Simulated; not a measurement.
**Effective band structure of Be2B with a Be vacancy**

How much of the parent's band structure survives the defect in Be2B with a Be vacancy?

Main program and level: unnamed code; DFT, PBEsol, plane-wave PAW, default files, scalar-relativistic.

**1. The host crystal**

It takes space group Fm-3m (No. 225, cubic). The conventional cell has a = 4.670 Å, b = 4.670 Å, c = 4.670 Å, α = 90.00°, β = 90.00°, γ = 90.00°. Nearest to B lie 8 Be at 2.02 Å. Be has 4 B at 2.02 Å nearest. Farther neighbours are not listed.

Coordinates:

```cif
data_structure
_symmetry_space_group_name_H-M 'P 1'
_symmetry_Int_Tables_number 1
_cell_length_a 3.3022
_cell_length_b 3.3022
_cell_length_c 3.3022
_cell_angle_alpha 60.000
_cell_angle_beta 60.000
_cell_angle_gamma 60.000
_cell_volume 25.46
loop_
_atom_site_label
_atom_site_type_symbol
_atom_site_fract_x
_atom_site_fract_y
_atom_site_fract_z
_atom_site_occupancy
B1 B 0.00000 0.00000 0.00000 1
Be2 Be 0.75000 0.75000 0.75000 1
Be3 Be 0.25000 0.25000 0.25000 1
```

**2. The host crystal**

The perfect host is the reference for the supercell.

input.yaml reads:

```yaml
crystal:
  lattice:
    - [0.0, 2.335, 2.335]
    - [2.335, 0.0, 2.335]
    - [2.335, 2.335, 0.0]
  atoms:
    - { symbol: B, position: [0.0, 0.0, 0.0] }
    - { symbol: Be, position: [0.75, 0.75, 0.75] }
    - { symbol: Be, position: [0.25, 0.25, 0.25] }
kpoints:
  mp_grid: { grid: [8, 8, 8] }
scf:
  occupations: { method: fermi_dirac, width: 0.05 }
  n_extra_bands: 4
hamiltonian:
  xc: pbesol
  pseudopotentials: { kind: paw }
output:
  forces: true
  stress: true
```

The run is started by

```bash
dft run input.yaml --threads 4 --pin off --max-ram 12288MiB --backend cpu --events-out ev --progress --plain --runs-dir out
```

Numbers of over 12 decimals in the logs are rounded to 6 here.

The program printed:

```text
scf.n_extra_bands = 4 over 4 filled bands (N_el = 7.0): the run solves 8 bands
Engine: dft, x86_64-unknown-linux-gnu
Pseudopotentials: kind: paw
Pseudopotential: B, paw, valence charge 3, recommended cutoff 420 eV (normal), B.paw
Pseudopotential: Be, paw, valence charge 2, recommended cutoff 420 eV (normal), Be.paw
Functional definition: PBEsol
  exchange = pbesol_x
  correlation = pbesol_c
Crystal: 3 atoms, lattice volume = 25.462 Å³
Basis set: ecut = 420 eV, 531 PW (Γ), exchange–correlation on 48×48×48 points (8 copies of the dense FFT grid, shifted against one another)
Bands: 8, of which v1, the nominal top of the filled ones, is band 4 counted from 1 (3 counted from 0)
Symmetry: 48 space group operations
Space group: Fm-3m (ITA 225), of the structure as read, at distance tolerance 2.9e-5 Å
k-points: 29 of 512
Non-local potential: B, projectors of the file, l = 0: 2, l = 1: 2, l = 2: 1
Non-local potential: Be, projectors of the file, l = 0: 2, l = 1: 2, l = 2: 1
PAW form: soft (Blöchl's): semilocal exchange-correlation on the pseudo side does not see the compensation charge
PAW frozen core: B, regenerated for the run's functional, and the local potential with it (the file was generated under x = pbe(κ = 0.804, μ = 0.219515), c = pbe(β = 0.066725))
PAW frozen core: Be, regenerated for the run's functional, and the local potential with it (the file was generated under x = pbe(κ = 0.804, μ = 0.219515), c = pbe(β = 0.066725))
PAW one-centre angular grid: B, 110 points (default); XC on 64 Gauss nodes
PAW one-centre angular grid: Be, 110 points (default); XC on 64 Gauss nodes
Initial density: superposition of atomic densities (neutral atoms: chi_scale 0, normalization atom), corrected by the library's trained network
Initial wavefunctions: pseudopotential atomic-orbital guess
Functional: x = pbesol(κ = 0.804, μ = 0.123457), c = pbesol(β = 0.046)
SCF iter   1: F=—  HF=-333.166169 eV  |F-HF|=—  |Δ(HF+E_count)|=         —  Δρ=3.43e-3  dr2=4.39e-3  ethr=1.77e-3  ⟨swp⟩=5.3  Hψ=1785  notcnv=0
preconditioner: auto → none  [insulator: Δε(μ)=0.176 eV  Ē_g=11.421 eV  σ=0.050 eV  W_gap=0.66  n_scr=0 (ndim 8)  ℏωp=19.5 eV  f_vac=0.000  D(μ)=0.44/eV (n_scr^D=0)  ε∞_Penn≈3.9]
SCF iter   2: F=—  HF=-333.164596 eV  |F-HF|=—  |Δ(HF+E_count)|=   1.57e-3  Δρ=5.39e-4  dr2=7.56e-5  ethr=6.27e-5  ⟨swp⟩=1.3  Hψ=476  notcnv=0
SCF iter   3: F=—  HF=-333.164578 eV  |F-HF|=—  |Δ(HF+E_count)|=   1.85e-5  Δρ=2.17e-4  dr2=1.08e-5  ethr=1.08e-6  ⟨swp⟩=1.4  Hψ=252  notcnv=0
iter 4 did not close the SCF: its close was put off for the readings that it lacked (scf_convergence_deferred on its scf_iter line)
SCF iter   4: F=-333.164570 eV  HF=-333.164570 eV  |F-HF|=1.83e-9  |Δ(HF+E_count)|=   8.22e-6  Δρ=1.33e-5  dr2=1.57e-8  ethr=1.55e-7  ⟨swp⟩=2.0  Hψ=321  notcnv=0
iter 5 did not close the SCF: its close was put off for the readings that it lacked (scf_convergence_deferred on its scf_iter line)
SCF iter   5: F=-333.164570 eV  HF=-333.164570 eV  |F-HF|=6.18e-11  |Δ(HF+E_count)|=   1.45e-9  Δρ=8.84e-7  dr2=1.63e-10  ethr=2.24e-10  ⟨swp⟩=1.2  Hψ=236  notcnv=0
SCF iter   6: F=-333.164570 eV  HF=-333.164570 eV  |F-HF|=1.42e-12  |Δ(HF+E_count)|=  1.02e-11  Δρ=1.60e-7  dr2=2.22e-12  ethr=2.33e-12  ⟨swp⟩=1.0  Hψ=664  notcnv=0
SCF 1 converged in 6 iterations: F = -333.164570 eV  dr2 = 2.22e-12
  greatest PAW one-centre occupation: 0.523 electrons in one spin orbital (limit 2), on the B atom at site 0 (counted from 0), in its partial waves of l = 0
SCF converged after 6 iterations
Free energy (F): -333.164570 eV
Harris-Foulkes:  -333.164570 eV  (|F-HF|=1.42e-12)
Internal energy: -333.160534 eV  (E = F + TS)
E sigma→0 (E₀):  -333.162552 eV
Entropy (-TS):   -0.004036 eV (-1.345 meV/atom)
Fermi energy:    6.236194 eV
--- Per-component energies (eV) ---
  E_band       = 14.215190
  E_kinetic    = 86.503231
  E_local      = -25.002018  (includes V_loc(G=0)·N_el)
  E_nonlocal   = 20.591079
  E_hartree    = 7.742139
  E_xc         = -69.941166
  E_vxc        = -78.056998  (∫ρ·V_xc dr)
  E_paw        = -189.808875  (= ΣΔE_a)
  E_vpaw       = -5.304380  (= ΣTr[D̂ρ^β])
  E_aug_tail   = -0.000004  (compensation charges beyond the density's cutoff)
  E_ewald      = -163.278693
  E_core_change = 0.033774  (= ΣΔE_core)
  E_smearing   = -0.004036  (= −TS)
  E_closure    = 0.000000  (closes the sum)
  Σ components = -333.164570   (vs F -333.164570, Δ=0.00e0)
--- Forces (eV/Å), atoms counted from 1 ---
  atom   1  B     -0.00000000    -0.00000000     0.00000000
  atom   2  Be     0.00000000    -0.00000000     0.00000000
  atom   3  Be     0.00000000     0.00000000    -0.00000000
  max |Σ_I F_I| component: 1.85e-17 eV/Å
--- Stress (GPa, compression-positive) ---
       -9.895982       0.000000      -0.000000
        0.000000      -9.895982       0.000000
        0.000000       0.000000      -9.895982
  P = ⅓ Tr σ = -9.8960 GPa (-98.960 kbar)
```

Run time: 1.2 s. Hardware: 4 threads of AMD EPYC 9R14 (Zen 4), shared host; peak memory 0.3 GiB; 1.6 s of CPU time.

Reading the cycles: dr2 is the Hartree energy of the density residual (eV), the measure of convergence; HF is the Harris–Foulkes estimate of the energy, which meets the free energy F at convergence.

This step gave:

* free energy: -333.1646 eV
* energy at zero smearing: -333.1626 eV
* smearing term TS: 0.004036 eV
* Fermi energy: 6.236 eV
* symmetry operations: 48
* pressure: -9.896 GPa

At this lattice the functional leaves a pressure of -9.9 GPa, which narrows the bands against the functional's own equilibrium.

The run ends at a pressure of -9.90 GPa.

**3. Relaxation**

System of this step: Be15B8. The cell holds 23 atoms: 8 B and 15 Be. Cell: a = 6.604 Å, b = 6.604 Å, c = 6.604 Å, α = 60.0°, β = 120.0°, γ = 120.0°. It derives from Be2B. How the cell was made: vacancy; removed: Be. Nearest the centre at fractional (0.875, 0.625, 0.125): B2 at 2.02 Å, B5 at 2.02 Å, B8 at 2.02 Å, B6 at 2.02 Å, Be13 at 2.33 Å, Be10 at 2.33 Å, Be16 at 2.33 Å, Be9 at 2.33 Å.

Atoms near a foreign or missing neighbour move off the ideal sites, so they are relaxed first.

input.yaml reads:

```yaml
crystal:
  lattice:
    - [0.0, -4.67, -4.67]
    - [4.67, 4.67, 0.0]
    - [4.67, 0.0, 4.67]
  atoms:
    - { symbol: B, position: [0.5, 0.0, 0.0] }
    - { symbol: B, position: [0.5, 0.5, 0.0] }
    - { symbol: B, position: [0.5, 0.0, 0.5] }
    - { symbol: B, position: [0.5, 0.5, 0.5] }
    - { symbol: B, position: [0.0, 0.0, 0.0] }
    - { symbol: B, position: [0.0, 0.5, 0.0] }
    - { symbol: B, position: [0.0, 0.0, 0.5] }
    - { symbol: B, position: [0.0, 0.5, 0.5] }
    - { symbol: Be, position: [0.125, 0.375, 0.375] }
    - { symbol: Be, position: [0.125, 0.875, 0.375] }
    - { symbol: Be, position: [0.125, 0.375, 0.875] }
    - { symbol: Be, position: [0.125, 0.875, 0.875] }
    - { symbol: Be, position: [0.625, 0.375, 0.375] }
    - { symbol: Be, position: [0.625, 0.875, 0.375] }
    - { symbol: Be, position: [0.625, 0.375, 0.875] }
    - { symbol: Be, position: [0.625, 0.875, 0.875] }
    - { symbol: Be, position: [0.375, 0.125, 0.125] }
    - { symbol: Be, position: [0.375, 0.625, 0.125] }
    - { symbol: Be, position: [0.375, 0.125, 0.625] }
    - { symbol: Be, position: [0.375, 0.625, 0.625] }
    - { symbol: Be, position: [0.875, 0.125, 0.125] }
    - { symbol: Be, position: [0.875, 0.125, 0.625] }
    - { symbol: Be, position: [0.875, 0.625, 0.625] }
kpoints:
  mp_grid: { grid: [6, 6, 6] }
scf:
  occupations: { method: fermi_dirac, width: 0.05 }
  n_extra_bands: 24
hamiltonian:
  xc: pbesol
  pseudopotentials: { kind: paw }
output:
  forces: true
relax:
  f_tol: 0.04
  max_steps: 40
```

The program printed:

```text
[...]
Crystal: 23 atoms, lattice volume = 203.695 Å³
Basis set: ecut = 420 eV, 3943 PW (Γ), exchange–correlation on 90×90×90 points (8 copies of the dense FFT grid, shifted against one another)
Bands: 51, of which v1, the nominal top of the filled ones, is band 27 counted from 1 (26 counted from 0)
Symmetry: 24 space group operations
[...]
k-points: 16 of 216 (time reversal used)
[...]
SCF iter   1: F=—  HF=-2571.894528 eV  |F-HF|=—  |Δ(HF+E_count)|=         —  Δρ=3.64e-3  dr2=4.34e-2  ethr=1.77e-3  ⟨swp⟩=7.1  Hψ=4675  notcnv=0  defer=130
[...]
SCF iter   6: F=-2571.878994 eV  HF=-2571.878994 eV  |F-HF|=1.74e-8  |Δ(HF+E_count)|=   5.28e-8  Δρ=4.37e-6  dr2=6.54e-8  ethr=2.91e-9  ⟨swp⟩=1.0  Hψ=1846  notcnv=0
SCF 1 converged in 6 iterations: F = -2571.878994 eV  dr2 = 6.54e-8
[...]
relax step   1: F+E_penalty+E_count = -2571.87899390 eV  Δ(F+E_penalty+E_count) = +0.000e0 eV  max|allowed force component| = 2.657e-1 eV/Å  Δτ_max = 0.0000 Å  (6 SCF iters, dr2 threshold 4.00e-5 eV, accepted)
[...]
iter 1 solved again at ethr=5.98e-5 eV; its pass at ethr=3.10e-3 eV (dr2=3.23e-2 eV) is discarded
[...]
SCF iter   5: F=-2571.926271 eV  HF=-2571.926271 eV  |F-HF|=1.11e-7  |Δ(HF+E_count)|=   4.55e-6  Δρ=1.37e-5  dr2=6.11e-7  ethr=8.17e-9  ⟨swp⟩=4.0  Hψ=2142  notcnv=0
SCF 2 converged in 5 iterations: F = -2571.926271 eV  dr2 = 6.11e-7
[...]
relax step   2: F+E_penalty+E_count = -2571.92627118 eV  Δ(F+E_penalty+E_count) = -4.728e-2 eV  max|allowed force component| = 1.430e-1 eV/Å  Δτ_max = 0.0285 Å  (5 SCF iters, dr2 threshold 4.41e-6 eV, accepted)
SCF iter   1: F=—  HF=-2571.953504 eV  |F-HF|=—  |Δ(HF+E_count)|=         —  Δρ=2.49e-3  dr2=4.03e-2  ethr=6.68e-4  ⟨swp⟩=3.8  Hψ=1643  notcnv=0  defer=227
[...]
SCF iter   7: F=-2571.942855 eV  HF=-2571.942855 eV  |F-HF|=5.20e-9  |Δ(HF+E_count)|=   1.11e-8  Δρ=1.31e-6  dr2=9.34e-9  ethr=1.85e-10  ⟨swp⟩=3.6  Hψ=1753  notcnv=0
SCF 3 converged in 7 iterations: F = -2571.942855 eV  dr2 = 9.34e-9
[...]
relax step   3: F+E_penalty+E_count = -2571.94285536 eV  Δ(F+E_penalty+E_count) = -1.658e-2 eV  max|allowed force component| = 8.225e-3 eV/Å  Δτ_max = 0.0323 Å  (7 SCF iters, accepted)
SCF converged after 7 iterations
Free energy (F): -2571.942855 eV
[...]
Internal energy: -2571.890372 eV  (E = F + TS)
E sigma→0 (E₀):  -2571.916614 eV
Entropy (-TS):   -0.052484 eV (-2.282 meV/atom)
Fermi energy:    5.832364 eV
[...]
--- Forces (eV/Å), atoms counted from 1 ---
  atom   1  B     -0.00477100     0.00477100    -0.00477100
  atom   2  B      0.00822534    -0.00822534    -0.00822534
  atom   3  B      0.00477100     0.00477100     0.00477100
  atom   4  B     -0.00477100    -0.00477100     0.00477100
  atom   5  B     -0.00822534    -0.00822534     0.00822534
  atom   6  B      0.00822534     0.00822534     0.00822534
  atom   7  B      0.00477100    -0.00477100    -0.00477100
  atom   8  B     -0.00822534     0.00822534    -0.00822534
  atom   9  Be     0.00000000     0.00145413     0.00000000
  atom  10  Be    -0.00145413     0.00000000    -0.00000000
  atom  11  Be     0.00000000     0.00000000    -0.00000000
  atom  12  Be     0.00000000     0.00000000     0.00145413
  atom  13  Be     0.00000000     0.00000000    -0.00145413
  atom  14  Be     0.00000000    -0.00000000     0.00000000
  atom  15  Be     0.00145413     0.00000000    -0.00000000
  atom  16  Be     0.00000000    -0.00145413    -0.00000000
  atom  17  Be    -0.00000000     0.00020202    -0.00000000
  atom  18  Be    -0.00020202    -0.00000000     0.00000000
  atom  19  Be    -0.00000000    -0.00000000    -0.00000000
  atom  20  Be    -0.00000000    -0.00000000     0.00020202
  atom  21  Be    -0.00000000    -0.00000000    -0.00020202
  atom  22  Be     0.00020202     0.00000000     0.00000000
  atom  23  Be    -0.00000000    -0.00020202    -0.00000000
  max |Σ_I F_I| component: 2.11e-17 eV/Å
--- Relaxed structure (3 steps of the walk, 3 accepted, 0 SCFs on fresh bases) ---
  F+E_penalty+E_count = -2571.94285536 eV   max|allowed force component| = 8.225e-3 eV/Å
  atoms:
    - { symbol: B, position: [0.500341, -0.00034083, 0.00102249] }
    - { symbol: B, position: [0.488723, 0.496241, -0.00375898] }
    - { symbol: B, position: [0.500341, -0.00034083, 0.499659] }
    - { symbol: B, position: [0.500341, 0.501022, 0.499659] }
    - { symbol: B, position: [0.00375898, 0.011277, -0.00375898] }
    - { symbol: B, position: [0.00375898, 0.496241, -0.00375898] }
    - { symbol: B, position: [-0.00102249, -0.00034083, 0.499659] }
    - { symbol: B, position: [0.00375898, 0.496241, 0.511277] }
    - { symbol: Be, position: [0.125805, 0.374195, 0.375805] }
    - { symbol: Be, position: [0.125805, 0.875805, 0.375805] }
    - { symbol: Be, position: [0.125, 0.375, 0.875000] }
    - { symbol: Be, position: [0.125805, 0.875805, 0.874195] }
    - { symbol: Be, position: [0.624195, 0.374195, 0.375805] }
    - { symbol: Be, position: [0.625, 0.875000, 0.375000] }
    - { symbol: Be, position: [0.624195, 0.374195, 0.874195] }
    - { symbol: Be, position: [0.624195, 0.875805, 0.874195] }
    - { symbol: Be, position: [0.376557, 0.123443, 0.126557] }
    - { symbol: Be, position: [0.376557, 0.626557, 0.126557] }
    - { symbol: Be, position: [0.375, 0.125, 0.625] }
    - { symbol: Be, position: [0.376557, 0.626557, 0.623443] }
    - { symbol: Be, position: [0.873443, 0.123443, 0.126557] }
    - { symbol: Be, position: [0.873443, 0.123443, 0.623443] }
    - { symbol: Be, position: [0.873443, 0.626557, 0.623443] }
```

Wall time 4.1 s (4 threads); peak memory 0.64 GiB.

Relaxation path:

```csv
step,energy less that of the first step (eV),largest force component (eV/Å)
1,0.0000,0.2657
2,-0.0473,0.1430
3,-0.0639,0.0082
```

The run keeps the 24 symmetry operations that it works with, so distortions that break them were not tested.

The atoms that moved most (Å):

```csv
atom,dx,dy,dz,length
B6,-0.035,-0.035,-0.035,0.061
B5,0.035,0.035,-0.035,0.061
B8,0.035,-0.035,0.035,0.061
B2,-0.035,0.035,0.035,0.061
Be23,0.000,0.015,0.000,0.015
Be21,0.000,0.000,0.015,0.015
Be20,0.000,0.000,-0.015,0.015
Be18,0.015,0.000,0.000,0.015
```

This step gave:

```yaml
free_energy: -2571.9429 eV
energy_at_zero_smearing: -2571.9166 eV
smearing_term_ts: 0.05248 eV
fermi_energy: 5.832 eV
symmetry_operations: 24
```

The relaxation ends 2.8 meV an atom lower, with a largest force component of 0.0082 eV/Å.

[end of part 1 of 3]

[Logs are printed without paths, hosts, clocks, repeated set-up lines and the standing remarks that a program may print on its own settings, such as how far it seeks lower states.]

[Hosts, paths, dates, database ids (printed as entryN), source tags and the programs' standing remarks are cut or masked in the printed files.]

[Maps of the electrostatic potential energy from the program leave out the sawtooth potential of an applied field or a dipole correction, so their vacuum need not be flat; work functions include it.]
